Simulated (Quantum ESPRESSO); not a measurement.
# E(M) of CePb3

Wanted: E(M) for CePb3 from a parallel start.

Calculated with Quantum ESPRESSO 7.5; PBE; plane waves with SSSP 1.3 efficiency PBE potentials, no spin-orbit coupling.

The database entry behind the starting cell is an old determination (1935), so it need not match the best structure at ambient conditions.

### Step 1. Starting point

Symmetry: Pm-3m, No. 221, cubic system. Conventional cell: a = 4.864 Å, b = 4.864 Å, c = 4.864 Å, α = 90.00°, β = 90.00°, γ = 90.00°. Nearest to Ce lie 12 Pb at 3.44 Å. Pb has 4 Ce at 3.44 Å and 8 Pb at 3.44 Å nearest. Farther neighbours are not listed.

Coordinates:

```
CELL_PARAMETERS angstrom
4.86400 0.00000 0.00000
0.00000 4.86400 0.00000
0.00000 0.00000 4.86400
ATOMIC_POSITIONS crystal
Ce 0.00000 0.00000 0.00000
Pb 0.00000 0.50000 0.50000
Pb 0.50000 0.00000 0.50000
Pb 0.50000 0.50000 0.00000
```

The cell comes from the Crystallography Open Database.

### Step 2. The free run

ASE passes magmoms on as starting_magnetization. pw.x reads values of 1 or more as Bohr magnetons; where all are smaller, it reads them as fractions of the valence charge.

Contents of pw.py:

```python
from ase import Atoms
from ase.calculators.espresso import Espresso, EspressoProfile

atoms = Atoms(['Ce', 'Pb', 'Pb', 'Pb'],
    cell=[[4.864, 0.0, 0.0],
         [0.0, 4.864, 0.0],
         [0.0, 0.0, 4.864]],
    scaled_positions=[[0.0, 0.0, 0.0],
         [0.0, 0.5, 0.5],
         [0.5, 0.0, 0.5],
         [0.5, 0.5, 0.0]],
    pbc=True,
    magmoms=[1.0, 0.0, 0.0, 0.0])
input_data = {
    'control': {'calculation': 'scf', 'prefix': 'pwscf', 'outdir': './tmp', 'disk_io': 'nowf'},
    'system': {'ecutwfc': 50.0, 'ecutrho': 300.0, 'nbnd': 37, 'occupations': 'smearing', 'smearing': 'fd', 'degauss': 0.00734986, 'nspin': 2},
    'electrons': {'conv_thr': 8e-09, 'electron_maxstep': 150, 'mixing_beta': 0.3},
}
atoms.calc = Espresso(
    profile=EspressoProfile(command='mpirun -n 2 pw.x -nk 2', pseudo_dir='pseudo'),
    pseudopotentials={'Pb': 'Pb.pbe-dn-kjpaw_psl.0.2.2.UPF', 'Ce': 'Ce.paw.z_12.atompaw.wentzcovitch.v1.2.upf'},
    input_data=input_data,
    kpts=(4, 4, 4),
    koffset=(0, 0, 0))
atoms.get_potential_energy()
energy = atoms.calc.results['free_energy']
print(f'free energy: {energy:.6f} eV')
print('site moments (muB):', atoms.get_magnetic_moments().round(3))
```

The run is started by

```bash
> OMP_NUM_THREADS=1 python3 pw.py > pw.log
```

The program printed:

```text
free energy: -42093.474878 eV
site moments (muB): [0.801 0.022 0.022 0.022]

--- espresso.pwo ---
Program PWSCF v.7.5 starts

Warning: card &CELL ignored
Warning: card &FCP ignored
Warning: card &RISM ignored

     file Ce.paw.z_12.atompaw.wentzcovitch.v1.2.upf: wavefunction(s)  6S 0P 5D 0D 4F 0F renormalized
     file Pb.pbe-dn-kjpaw_psl.0.2.2.UPF: wavefunction(s)  6S renormalized
     Message from routine setup:
     using ibrav=0 with symmetry is DISCOURAGED, use correct ibrav instead

     K-points division:     npool     =       2
     Subspace diagonalization in iterative solution of the eigenvalue problem:

     G-vector sticks info
     --------------------
     sticks:   dense  smooth     PW     G-vecs:    dense   smooth      PW
     Sum        2025    1353    401                68243    37193    5887

     Using Slab Decomposition

     bravais-lattice index     =            0
     lattice parameter (alat)  =       9.1916  a.u.
     unit-cell volume          =     776.5641 (a.u.)^3
     number of atoms/cell      =            4
     number of atomic types    =            2
     number of electrons       =        54.00
     number of Kohn-Sham states=           37
     kinetic-energy cutoff     =      50.0000  Ry
     charge density cutoff     =     300.0000  Ry
     scf convergence threshold =      8.0E-09
     mixing beta               =       0.3000
     number of iterations used =            8  plain     mixing
     Exchange-correlation= SLA  PW   PBX  PBC
                           (   1   4   3   4   0   0   0)

     celldm(1)=   9.191628  celldm(2)=   0.000000  celldm(3)=   0.000000
     celldm(4)=   0.000000  celldm(5)=   0.000000  celldm(6)=   0.000000

     crystal axes: (cart. coord. in units of alat)
               a(1) = (   1.000000   0.000000   0.000000 )
               a(2) = (   0.000000   1.000000   0.000000 )
               a(3) = (   0.000000   0.000000   1.000000 )

     reciprocal axes: (cart. coord. in units 2 pi/alat)
               b(1) = (  1.000000  0.000000  0.000000 )
               b(2) = (  0.000000  1.000000  0.000000 )
               b(3) = (  0.000000  0.000000  1.000000 )

     PseudoPot. # 1 for Ce read from file:
     Ce.paw.z_12.atompaw.wentzcovitch.v1.2.upf
     Pseudo is Projector augmented-wave + core cor, Zval = 12.0
     Generated using ATOMPAW code
     Shape of augmentation charge: BESSEL
     Using radial grid of 1102 points,  8 beta functions with:
                l(1) =   0
                l(2) =   0
                l(3) =   1
                l(4) =   1
                l(5) =   2
                l(6) =   2
                l(7) =   3
                l(8) =   3
     Q(r) pseudized with 0 coefficients

     PseudoPot. # 2 for Pb read from file:
     Pb.pbe-dn-kjpaw_psl.0.2.2.UPF
     Pseudo is Projector augmented-wave + core cor, Zval = 14.0
     Generated using "atomic" code by A. Dal Corso  v.5.0.99 svn rev. 10869
     Shape of augmentation charge: PSQ
     Using radial grid of 1281 points,  6 beta functions with:
                l(1) =   0
                l(2) =   0
                l(3) =   1
                l(4) =   1
                l(5) =   2
                l(6) =   2
     Q(r) pseudized with 0 coefficients

     atomic species   valence    mass     pseudopotential
     Ce               12.00   140.11600     Ce( 1.00)
     Pb               14.00   207.20000     Pb( 1.00)

     Starting magnetic structure
     atomic species   magnetization
     Ce              0.083
     Pb              0.000

     48 Sym. Ops., with inversion, found

   Cartesian axes

     site n.     atom                  positions (alat units)
         1        Ce     tau(   1) = (   0.0000000   0.0000000   0.0000000  )
         2        Pb     tau(   2) = (   0.0000000   0.5000000   0.5000000  )
         3        Pb     tau(   3) = (   0.5000000   0.0000000   0.5000000  )
         4        Pb     tau(   4) = (   0.5000000   0.5000000   0.0000000  )

     number of k points=    10  Fermi-Dirac smearing, width (Ry)=  0.0073
                       cart. coord. in units 2pi/alat
        k(    1) = (   0.0000000   0.0000000   0.0000000), wk =   0.0156250
        k(    2) = (   0.0000000   0.0000000   0.2500000), wk =   0.0937500
        k(    3) = (   0.0000000   0.0000000  -0.5000000), wk =   0.0468750
        k(    4) = (   0.0000000   0.2500000   0.2500000), wk =   0.1875000
        k(    5) = (   0.0000000   0.2500000  -0.5000000), wk =   0.1875000
        [... 5 further k-points ...]

     Dense  grid:    68243 G-vectors     FFT dimensions: (  54,  54,  54)

     Smooth grid:    37193 G-vectors     FFT dimensions: (  45,  45,  45)

     Generating pointlists ...
     new r_m :   0.2917 (alat units)  2.6810 (a.u.) for type    1
     new r_m :   0.2917 (alat units)  2.6810 (a.u.) for type    2

     Initial potential from superposition of free atoms

     starting charge      53.9860, renormalised to      54.0000
     Starting wfcs are   59 randomized atomic wfcs
     Checking if some PAW data can be deallocated...

     Self-consistent Calculation

     iteration #  1     ecut=    50.00 Ry     beta= 0.30
     Davidson diagonalization with overlap
     ethr =  1.00E-02,  avg # of iterations =  2.0

     total energy              =   -3092.03005775 Ry
     estimated scf accuracy    <       3.62094775 Ry

     total magnetization       =     3.29 Bohr mag/cell
     absolute magnetization    =     3.33 Bohr mag/cell

     iteration #  2     ecut=    50.00 Ry     beta= 0.30
     Davidson diagonalization with overlap
     ethr =  6.71E-03,  avg # of iterations =  7.5

     total energy              =   -3094.11915092 Ry
     estimated scf accuracy    <       3.46705581 Ry

     total magnetization       =     0.13 Bohr mag/cell
     absolute magnetization    =     0.15 Bohr mag/cell

     iteration #  3     ecut=    50.00 Ry     beta= 0.30
     Davidson diagonalization with overlap
     ethr =  6.42E-03,  avg # of iterations =  1.6

     total energy              =   -3093.90303161 Ry
     estimated scf accuracy    <       1.71734126 Ry

     total magnetization       =     0.17 Bohr mag/cell
     absolute magnetization    =     0.17 Bohr mag/cell

     [... further iterations left out ...]

     iteration # 30     ecut=    50.00 Ry     beta= 0.30
     Davidson diagonalization with overlap
     ethr =  6.24E-11,  avg # of iterations =  2.0

     negative rho (up, down):  0.000E+00 1.710E-04

     total energy              =   -3093.81361018 Ry
     estimated scf accuracy    <       0.00000015 Ry

     total magnetization       =     0.95 Bohr mag/cell
     absolute magnetization    =     0.95 Bohr mag/cell

     iteration # 31     ecut=    50.00 Ry     beta= 0.30
     Davidson diagonalization with overlap
     ethr =  6.24E-11,  avg # of iterations =  5.1

     negative rho (up, down):  0.000E+00 1.714E-04

     total energy              =   -3093.81361019 Ry
     estimated scf accuracy    <       0.00000001 Ry

     total magnetization       =     0.95 Bohr mag/cell
     absolute magnetization    =     0.95 Bohr mag/cell

     iteration # 32     ecut=    50.00 Ry     beta= 0.30
     Davidson diagonalization with overlap
     ethr =  2.07E-11,  avg # of iterations =  5.5

     negative rho (up, down):  0.000E+00 1.708E-04

     total energy              =   -3093.81361020 Ry
     estimated scf accuracy    <       0.00000005 Ry

     total magnetization       =     0.95 Bohr mag/cell
     absolute magnetization    =     0.95 Bohr mag/cell

     iteration # 33     ecut=    50.00 Ry     beta= 0.30
     Davidson diagonalization with overlap
     ethr =  2.07E-11,  avg # of iterations =  4.2

     negative rho (up, down):  0.000E+00 1.708E-04

     Magnetic moment per site  (integrated on atomic sphere of radius R)
     atom   1 (R=0.292)  charge=  9.9695  magn=  0.8014
     atom   2 (R=0.292)  charge= 12.8183  magn=  0.0215
     atom   3 (R=0.292)  charge= 12.8183  magn=  0.0215
     atom   4 (R=0.292)  charge= 12.8183  magn=  0.0215

     End of self-consistent calculation

     [... lines left out ...]
     the Fermi energy is    12.7666 ev

!    total energy              =   -3093.81361020 Ry
     total all-electron energy =   -125774.399007 Ry
     estimated scf accuracy    <          7.0E-09 Ry
     smearing contrib. (-TS)   =      -0.01582091 Ry
     internal energy E=F+TS    =   -3093.79778929 Ry

     The total energy is F=E-TS. E is the sum of the following terms:
     one-electron contribution =     -78.88154048 Ry
     hartree contribution      =      86.72675138 Ry
     xc contribution           =    -147.03739933 Ry
     ewald contribution        =    -364.36731634 Ry
     one-center paw contrib.   =   -2590.23828453 Ry

     total magnetization       =     0.95 Bohr mag/cell
     absolute magnetization    =     0.95 Bohr mag/cell

     convergence has been achieved in  33 iterations

=------------------------------------------------------------------------------=
   JOB DONE.
=------------------------------------------------------------------------------=
```

Run time: 3 min. Hardware: 2 MPI ranks of Arm Neoverse V2, shared host; peak memory 0.92 GiB.

Spin moment in the atom's sphere by atom:

| atom | spin moment in the atom's sphere (μB) |
| --- | --- |
| Ce1 | 0.801 |
| Pb2 | 0.021 |
| Pb3 | 0.021 |
| Pb4 | 0.021 |

Read from the output:

| Quantity | Value |
| --- | --- |
| smearing term TS | 0.2153 eV |
| magnetization | 0.948 μB |
| absolute magnetization | 0.952 μB |
| final state | ferromagnetic |

### Step 3. Moment fixed at 0 μB

The two spin channels are filled to separate Fermi energies, so that the total moment meets the target. Half of the up one less the down one is the slope dE/dM.

Changes to pw.py since step 2:

```diff
@@ -12,6 +12,6 @@
     pbc=True,
-    magmoms=[1.0, 0.0, 0.0, 0.0])
+    magmoms=[0.05, 0.0, 0.0, 0.0])
 input_data = {
     'control': {'calculation': 'scf', 'prefix': 'pwscf', 'outdir': './tmp', 'disk_io': 'nowf'},
-    'system': {'ecutwfc': 50.0, 'ecutrho': 300.0, 'nbnd': 37, 'occupations': 'smearing', 'smearing': 'fd', 'degauss': 0.00734986, 'nspin': 2},
+    'system': {'ecutwfc': 50.0, 'ecutrho': 300.0, 'nbnd': 37, 'occupations': 'smearing', 'smearing': 'fd', 'degauss': 0.00734986, 'nspin': 2, 'tot_magnetization': 0.0},
     'electrons': {'conv_thr': 8e-09, 'electron_maxstep': 150, 'mixing_beta': 0.3},
```

Contents of espresso.pwi:

```
&CONTROL
   calculation      = 'scf'
   outdir           = './tmp'
   prefix           = 'pwscf'
   disk_io          = 'nowf'
   pseudo_dir       = 'pseudo'
/
&SYSTEM
   nbnd             = 37
   tot_magnetization = 0.0
   ecutwfc          = 50.0
   ecutrho          = 300.0
   occupations      = 'smearing'
   degauss          = 0.00734986
   smearing         = 'fd'
   nspin            = 2
   starting_magnetization(1) = 0.05
   starting_magnetization(2) = 0.0
   ntyp             = 2
   nat              = 4
   ibrav            = 0
/
&ELECTRONS
   electron_maxstep = 150
   conv_thr         = 8e-09
   mixing_beta      = 0.3
/
&IONS
/
&CELL
/
&FCP
/
&RISM
/
ATOMIC_SPECIES
Ce  140.116 Ce.paw.z_12.atompaw.wentzcovitch.v1.2.upf
Pb  207.2 Pb.pbe-dn-kjpaw_psl.0.2.2.UPF

K_POINTS automatic
4 4 4  0 0 0

CELL_PARAMETERS angstrom
4.86400000000000 0.00000000000000 0.00000000000000
0.00000000000000 4.86400000000000 0.00000000000000
0.00000000000000 0.00000000000000 4.86400000000000

ATOMIC_POSITIONS angstrom
Ce  0.0000000000 0.0000000000 0.0000000000  
Pb  0.0000000000 2.4320000000 2.4320000000  
Pb  2.4320000000 0.0000000000 2.4320000000  
Pb  2.4320000000 2.4320000000 0.0000000000
```

The run is started by

```bash
> OMP_NUM_THREADS=1 python3 pw.py > pw.log
```

The program printed:

```text
     [... lines left out ...]
free energy: -42093.458461 eV
site moments (muB): [ 0. -0. -0. -0.]
--- espresso.pwo ---
Program PWSCF v.7.5 starts
     [... lines left out ...]
     number of atoms/cell      =            4
     [... lines left out ...]
     number of electrons       =        54.00 (up:  27.00, down:  27.00)
     number of Kohn-Sham states=           37
     kinetic-energy cutoff     =      50.0000  Ry
     charge density cutoff     =     300.0000  Ry
     scf convergence threshold =      8.0E-09
     [... lines left out ...]
     48 Sym. Ops., with inversion, found
     [... lines left out ...]
     number of k points=    10  Fermi-Dirac smearing, width (Ry)=  0.0073
     [... lines left out ...]
     iteration # 53     ecut=    50.00 Ry     beta= 0.30
     [... lines left out ...]
     Magnetic moment per site  (integrated on atomic sphere of radius R)
     atom   1 (R=0.292)  charge=  9.9626  magn=  0.0000
     atom   2 (R=0.292)  charge= 12.8184  magn= -0.0000
     atom   3 (R=0.292)  charge= 12.8184  magn= -0.0000
     atom   4 (R=0.292)  charge= 12.8184  magn= -0.0000
     [... lines left out ...]
     the spin up/dw Fermi energies are    12.7363   12.7364 ev
!    total energy              =   -3093.81240356 Ry
     [... lines left out ...]
     estimated scf accuracy    <          3.5E-09 Ry
     smearing contrib. (-TS)   =      -0.01704363 Ry
     [... lines left out ...]
     total magnetization       =     0.00 Bohr mag/cell
     absolute magnetization    =     0.00 Bohr mag/cell
     convergence has been achieved in  53 iterations
```

It took 4.4 min on 2 MPI ranks; peak memory 0.92 GiB.

Numbers from this step:

```yaml
magnetization: 0 μB
absolute_magnetization: 0 μB
half_the_difference_of_the_two_fermi_energies: 0 meV
largest_moment: 0 μB
```

### Step 4. Moment fixed at 0.258 μB

Changes to pw.py since step 3:

```diff
@@ -12,6 +12,6 @@
     pbc=True,
-    magmoms=[0.05, 0.0, 0.0, 0.0])
+    magmoms=[0.258, 0.0, 0.0, 0.0])
 input_data = {
     'control': {'calculation': 'scf', 'prefix': 'pwscf', 'outdir': './tmp', 'disk_io': 'nowf'},
-    'system': {'ecutwfc': 50.0, 'ecutrho': 300.0, 'nbnd': 37, 'occupations': 'smearing', 'smearing': 'fd', 'degauss': 0.00734986, 'nspin': 2, 'tot_magnetization': 0.0},
+    'system': {'ecutwfc': 50.0, 'ecutrho': 300.0, 'nbnd': 37, 'occupations': 'smearing', 'smearing': 'fd', 'degauss': 0.00734986, 'nspin': 2, 'tot_magnetization': 0.258},
     'electrons': {'conv_thr': 8e-09, 'electron_maxstep': 150, 'mixing_beta': 0.3},
```

The run is started by

```bash
> OMP_NUM_THREADS=1 python3 pw.py > pw.log
```

The program printed:

```text
     [... lines left out ...]
free energy: -42093.461188 eV
site moments (muB): [ 0.273 -0.005 -0.005 -0.005]
--- espresso.pwo ---
Program PWSCF v.7.5 starts
     [... lines left out ...]
     number of atoms/cell      =            4
     [... lines left out ...]
     number of electrons       =        54.00 (up:  27.13, down:  26.87)
     number of Kohn-Sham states=           37
     kinetic-energy cutoff     =      50.0000  Ry
     charge density cutoff     =     300.0000  Ry
     scf convergence threshold =      8.0E-09
     [... lines left out ...]
     48 Sym. Ops., with inversion, found
     [... lines left out ...]
     number of k points=    10  Fermi-Dirac smearing, width (Ry)=  0.0073
     [... lines left out ...]
     iteration # 38     ecut=    50.00 Ry     beta= 0.30
     [... lines left out ...]
     Magnetic moment per site  (integrated on atomic sphere of radius R)
     atom   1 (R=0.292)  charge=  9.9632  magn=  0.2734
     atom   2 (R=0.292)  charge= 12.8184  magn= -0.0051
     atom   3 (R=0.292)  charge= 12.8184  magn= -0.0051
     atom   4 (R=0.292)  charge= 12.8184  magn= -0.0051
     [... lines left out ...]
     the spin up/dw Fermi energies are    12.7194   12.7592 ev
!    total energy              =   -3093.81260401 Ry
     [... lines left out ...]
     estimated scf accuracy    <          7.9E-09 Ry
     smearing contrib. (-TS)   =      -0.01696856 Ry
     [... lines left out ...]
     total magnetization       =     0.26 Bohr mag/cell
     absolute magnetization    =     0.30 Bohr mag/cell
     convergence has been achieved in  38 iterations
```

Elapsed: 3.3 min, on 2 MPI ranks; peak memory 0.93 GiB; 6.5 min of CPU time.

(Part 1 of 2 ends here.)

[Logs and program files are shortened in this print: banners, set-up blocks, solver, clock and traceback lines can be left out without a mark of their own.]

[Logs are printed without paths, hosts, clocks, repeated set-up lines and the standing remarks that a program may print on its own settings, such as how far it seeks lower states.]

[Hosts, paths, dates, database ids (printed as entryN), source tags and the programs' standing remarks are cut or masked in the printed files.]

[Where a cell is said to come from a database of computed structures, the database is the Materials Project.]
